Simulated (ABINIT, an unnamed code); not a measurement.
# How the form of the self-energy moves the gap of SiC (P6_3mc), part 2 of 2

Aim: compare treatments of exchange, screening and correlation for the gap of SiC (P6_3mc).

ABINIT 10.8.3; PBE and many-body steps on it, plane waves. Known limits of the many-body steps: not at the basis limit; coarse k mesh.

So far. Step 5 (G0W0, von der Linden-Horsch plasmon pole): Against G0W0 in ABINIT (3×3×1 mesh, 213 bands, screening to 141.5 eV, Godby-Needs plasmon pole), the gap moves by −0.043 eV. Step 6 (G0W0, Engel-Farid plasmon pole): Against G0W0 in ABINIT (3×3×1 mesh, 213 bands, screening to 141.5 eV, Godby-Needs plasmon pole), the gap moves by +0.045 eV.

## (7) One-shot Hartree-Fock

This step: one-shot Hartree-Fock on PBE, plane waves, norm-conserving pseudopotentials.

Contents of run.abi:

```
acell 3*1.0 Angstrom
rprim 
  3.076621010229 -0.000000000007 0.000000000000
  -1.538310505109 2.664431952678 0.000000000000
  0.000000000000 0.000000000000 15.098084320000
ntypat 2
znucl 14 6
natom 12
typat 1 1 1 1 1 1 2 2 2 2 2 2
xred 
  0.333333333333 0.666666666667 0.832986150000
  0.666666666667 0.333333333333 0.332986150000
  0.666666666667 0.333333333333 0.666500600000
  0.333333333333 0.666666666667 0.166500600000
  0.000000000000 0.000000000000 0.499729420000
  0.000000000000 0.000000000000 0.999729420000
  0.000000000000 0.000000000000 0.874366410000
  0.000000000000 0.000000000000 0.374366410000
  0.333333333333 0.666666666667 0.707996780000
  0.666666666667 0.333333333333 0.207996780000
  0.666666666667 0.333333333333 0.541521640000
  0.333333333333 0.666666666667 0.041521640000
pp_dirpath "pseudos"
pseudos "Si.upf, C.upf"
ecut 37
ngkpt 3 3 1
nshiftk 1
shiftk 0 0 0
kptopt 1
chksymbreak 0
istwfk *1
occopt 1
irdwfk 1
optdriver 4
nband 28
gwcalctyp 5
ecutsigx 37
symsigma 1
nkptgw 2
kptgw 
  0.0000000000 0.0000000000 0.0000000000
  0.3333333333 0.0000000000 0.0000000000
bdgw 
  23 26
  23 26
ixc_sigma 40
fftgw 31
indata_prefix "in"
outdata_prefix "out"
tmpdata_prefix "tmp"
```

Run with:

```
> OMP_NUM_THREADS=1 mpirun -n 8 abinit run.abi > log
```

Numbers of over 12 decimals in the logs are rounded to 6 here.

What it wrote:

```text
.Version 10.8.3 of ABINIT. v10.8.2 released Aug 2026.

 Symmetries : space group P6_3 m c (#186); Bravais hP (primitive hexag.)
[... echo of the input left out ...]
== DATASET  1 ==================================================================
-   mpi_nproc: 8, omp_nthreads: 1 (-1 if OMP is not activated)

--- !DatasetInfo
iteration_state: {dtset: 1, }
dimensions: {natom: 12, nkpt: 3, mband: 28, nsppol: 1, nspinor: 1, nspden: 1, mpw: 9054, }
cutoff_energies: {ecut:  37.0, pawecutdg:  -1.0, }
[...]
Band     E0 <VxcDFT>   SigX SigC(E0)      Z dSigC/dE  Sig(E)    E-E0       E
[...]
25   9.743 -10.729  -5.997   0.000   1.000   0.000  -5.997   4.732  14.475
       26   9.831 -10.679  -5.901   0.000   1.000   0.000  -5.901   4.778  14.609

== END DATASET(S) ==============================================================
================================================================================

 -outvars: echo values of variables after computation  --------
           etotal      0.0000000000E+00
            nband          28
             nkpt           3
          spgroup         186
 [... the other variables as echoed above ...]

 Calculation completed.
```

This step gave:

* quasiparticle gap on the points computed: 10.90 eV
* starting gap on the mesh: 2.828 eV
* k of the valence top: 0, 0, 0
* k of the conduction bottom: 0.3333, 0, 0
* least direct quasiparticle gap on the computed points: 11.93 eV

Against G0W0 in ABINIT (3×3×1 mesh, 213 bands, screening to 141.5 eV, Godby-Needs plasmon pole), the gap moves by +7.428 eV.

## (8) Screening, 3×3×1 mesh, 213 bands, screening to 141.5 eV

This step: RPA screening on PBE, plane waves, norm-conserving pseudopotentials.

run.abi, as its differences from that of step 7:

```diff
@@ -33,16 +33,14 @@
 irdwfk 1
-optdriver 4
-nband 28
-gwcalctyp 5
-ecutsigx 37
-symsigma 1
-nkptgw 2
-kptgw 
-  0.0000000000 0.0000000000 0.0000000000
-  0.3333333333 0.0000000000 0.0000000000
-bdgw 
-  23 26
-  23 26
-ixc_sigma 40
-fftgw 31
+optdriver 3
+nband 213
+ecuteps 5.2
+inclvkb 2
+awtr 1
+symchi 1
+gwcalctyp 2
+nfreqre 16
+freqremax 40 eV
+nfreqim 8
+spmeth 1
+nomegasf 120
 indata_prefix "in"
```

What it wrote:

```text
.Version 10.8.3 of ABINIT. v10.8.2 released Aug 2026.

 Symmetries : space group P6_3 m c (#186); Bravais hP (primitive hexag.)
[... echo of the input left out ...]
== DATASET  1 ==================================================================
-   mpi_nproc: 8, omp_nthreads: 1 (-1 if OMP is not activated)

--- !DatasetInfo
iteration_state: {dtset: 1, }
dimensions: {natom: 12, nkpt: 3, mband: 213, nsppol: 1, nspinor: 1, nspden: 1, mpw: 9054, }
cutoff_energies: {ecut:  37.0, pawecutdg:  -1.0, }
electrons: {nelect:   4.80000000E+01, charge:   0.00000000E+00, occopt:   1.00000000E+00, tsmear:   1.00000000E-02, }

 SCREENING: Calculation of the susceptibility and dielectric matrices

 Based on a program developped by R.W. Godby, V. Olevano, G. Onida, and L. Reining.
 Incorporated in ABINIT by V. Olevano, G.-M. Rignanese, and M. Torrent.
.Using double precision arithmetic ; gwpc =  8

[... cell and pseudopotentials left out ...]
--------------------------------------------------------------------------------

 ==== K-mesh for the wavefunctions ====
 Number of points in the irreducible wedge :     3
[... list of points left out ...]
 Together with 12 symmetry operations and time-reversal symmetry
 yields     9 points in the full Brillouin Zone.

 ==== Q-mesh for the screening function ====
 Number of points in the irreducible wedge :     3
[... list of points left out ...]
 Together with 12 symmetry operations and time-reversal symmetry
 yields     9 points in the full Brillouin Zone.

 setmesh: FFT mesh size selected  =    20x   20x  108
          total number of points  =        43200

 vcoul_init : cutoff-mode = AUXILIARY_FUNCTION
 q-points for optical limit:   1
     1)      0.000010    0.000020    0.000030

- screening: taking advantage of time-reversal symmetry
- Maximum band index for partially occupied states nbvw = 24
- Remaining bands to be divided among processors   nbcw = 189
- Number of bands treated by each node ~23

 Number of electrons calculated from density =   48.0000; Expected =   48.0000
 average of density, n =  0.057470
 r_s =    1.6075
 omega_plasma =   23.1248 [eV]

 calculating chi0 at frequencies [eV] :
  1    0.000000E+00    0.000000E+00
  2    2.666667E+00    0.000000E+00
  3    5.333333E+00    0.000000E+00
[...]
23    0.000000E+00    5.889480E+01
 24    0.000000E+00    8.292452E+01

--------------------------------------------------------------------------------
  q-point number  1        q = ( 0.000000, 0.000000, 0.000000) [r.l.u.]
--------------------------------------------------------------------------------
[... chi0 elements left out ...]
  [... further frequencies ...]

 No. of calculated frequencies >  15, stop printing
 For q-point:  0.000010 0.000020 0.000030
  dielectric constant =   9.8061
  dielectric constant without local fields =  10.7159

  Average fulfillment of the sum rule on Im[epsilon] for q-point    1 :     85.79  [%]
[... wings left out ...]
  q-point number  2        q = ( 0.333333, 0.000000, 0.000000) [r.l.u.]
--------------------------------------------------------------------------------
[... chi0 elements left out ...]
  [... further frequencies ...]

 No. of calculated frequencies >  15, stop printing
  Average fulfillment of the sum rule on Im[epsilon] for q-point    2 :     80.91  [%]

 [... 1 further q-points ...]
```

Numbers from this step:

```yaml
eps_infinity_with_local_fields_on_this_mesh_along_the_program_s_q_direction: 9.806
the_same_without_local_fields: 10.72
plasma_frequency: 23.12 eV
plane_waves_in_the_screening_matrix: 431
```

## (9) G0W0, contour deformation

This step: G0W0 on PBE, plane waves, norm-conserving pseudopotentials.

run.abi, as its differences from that of step 8:

```diff
@@ -33,14 +33,16 @@
 irdwfk 1
-optdriver 3
+optdriver 4
 nband 213
+gwcalctyp 2
+ecutsigx 37
+symsigma 1
+nkptgw 2
+kptgw 
+  0.0000000000 0.0000000000 0.0000000000
+  0.3333333333 0.0000000000 0.0000000000
+bdgw 
+  23 26
+  23 26
 ecuteps 5.2
-inclvkb 2
-awtr 1
-symchi 1
-gwcalctyp 2
-nfreqre 16
-freqremax 40 eV
-nfreqim 8
-spmeth 1
-nomegasf 120
+irdscr 1
 indata_prefix "in"
```

What it wrote:

```text
.Version 10.8.3 of ABINIT. v10.8.2 released Aug 2026.

 Symmetries : space group P6_3 m c (#186); Bravais hP (primitive hexag.)
[... echo of the input left out ...]
== DATASET  1 ==================================================================
-   mpi_nproc: 8, omp_nthreads: 1 (-1 if OMP is not activated)

--- !DatasetInfo
iteration_state: {dtset: 1, }
dimensions: {natom: 12, nkpt: 3, mband: 213, nsppol: 1, nspinor: 1, nspden: 1, mpw: 9054, }
cutoff_energies: {ecut:  37.0, pawecutdg:  -1.0, }
[...]
Band     E0 <VxcDFT>   SigX SigC(E0)      Z dSigC/dE  Sig(E)    E-E0       E
[...]
26   9.831 -10.679  -5.901  -4.399   0.809  -0.236 -10.372   0.307  10.138
       26   0.000   0.000   0.000   0.000   0.000   0.000   0.000   0.000   0.000

== END DATASET(S) ==============================================================
================================================================================

 -outvars: echo values of variables after computation  --------
           etotal      0.0000000000E+00
            nband         213
             nkpt           3
          spgroup         186
 [... the other variables as echoed above ...]

 Calculation completed.
```

Numbers from this step:

- G0W0 gap on the points computed: 3.515 eV
- starting gap on the mesh: 2.828 eV
- k of the valence top: 0, 0, 0
- k of the conduction bottom: 0.3333, 0, 0
- least direct G0W0 gap on the computed points: 4.448 eV

Against G0W0 in ABINIT (3×3×1 mesh, 213 bands, screening to 141.5 eV, Godby-Needs plasmon pole), the gap moves by +0.045 eV.

## (10) The runs together

```
                                     run   mesh  bands  screening cutoff (eV)  DFT gap (eV)  gap on the mesh (eV)  direct (eV)  ε∞ used
          G0W0, Godby-Needs plasmon pole  3×3×1    213                  141.5         2.828                 3.470        4.409     9.78
G0W0, von der Linden-Horsch plasmon pole  3×3×1    213                  141.5         2.828                 3.427        4.391     9.78
          G0W0, Engel-Farid plasmon pole  3×3×1    213                  141.5         2.828                 3.515        4.466     9.78
                   one-shot Hartree-Fock  3×3×1      -                      -         2.828                10.898       11.932        -
               G0W0, contour deformation  3×3×1    213                  141.5         2.828                 3.515        4.448     9.81
```

## (11) What came out

```
G0W0, Godby-Needs plasmon pole           : 3.470 eV
G0W0, von der Linden-Horsch plasmon pole : 3.427 eV
G0W0, Engel-Farid plasmon pole           : 3.515 eV
one-shot Hartree-Fock                    : 10.898 eV
G0W0, contour deformation                : 3.515 eV
known limits                             : not at the basis limit; coarse k mesh
```

What this shows: G0W0, von der Linden-Horsch plasmon pole: −0.043 eV against G0W0, Godby-Needs plasmon pole. G0W0, Engel-Farid plasmon pole: +0.045 eV against G0W0, Godby-Needs plasmon pole. One-shot Hartree-Fock: +7.428 eV against G0W0, Godby-Needs plasmon pole. G0W0, contour deformation: +0.045 eV against G0W0, Godby-Needs plasmon pole. Bare exchange alone opens the gap to 10.90 eV; against G0W0, correlation takes back 7.43 eV. Against experiment, by G0W0, Godby-Needs plasmon pole: the gap of 3.47 eV lies +0.47 eV from the measured 3 eV (optical, 2017); the gap of 3.47 eV lies +0.44 eV from the measured 3.03 eV (indirect, quoted 2018); the gap of 3.47 eV lies +0.45 eV from the measured 3.02 eV (kind not stated, quoted 2020). An exciton line or allowed optical edge lies below the quasiparticle gap by the binding energy; a forbidden edge can push the onset above it. These are gaps on the mesh, at modest bands and cutoff. The calculation has static nuclei and no excitons; a measured gap holds zero-point and thermal motion, which mostly lowers it. Bands and cutoff are finite, so the gap is not at the basis limit. The miss can reach some tenths of an eV and take either sign; the mesh is an error of its own. In the G0W0 runs levels were corrected at 2 k points alone, so a gap called «on the mesh» is the least over those, and an edge elsewhere would be missed. A denser mesh or path gives a starting gap of 2.02 eV: the GW mesh misses a band edge, so its gaps are not the fundamental one. The 3×3×1 mesh is coarse for this cell, which bears on the long-range parts of exchange and screening.

[Paths, hosts, dates, memory and timing lines, banners, echoed tables and standing remarks are left out of the program output.]

[Logs are printed without paths, hosts, clocks, repeated set-up lines and the standing remarks that a program may print on its own settings, such as how far it seeks lower states.]

[Runs of the session that timed out or met a known fault of the program may be left out.]

[Hosts, paths, dates, database ids (printed as entryN), source tags and the programs' standing remarks are cut or masked in the printed files.]

[G0W0 gaps are taken among the corrected bands and points alone; a level outside them can change the order at an edge.]

[Where the unnamed code stands beside ABINIT at settings called matched, ABINIT's density can come from a denser mesh and the files from another edition; pairs whose starting gaps differed by over 0.03 eV were left out, so agreement reads better than it is.]
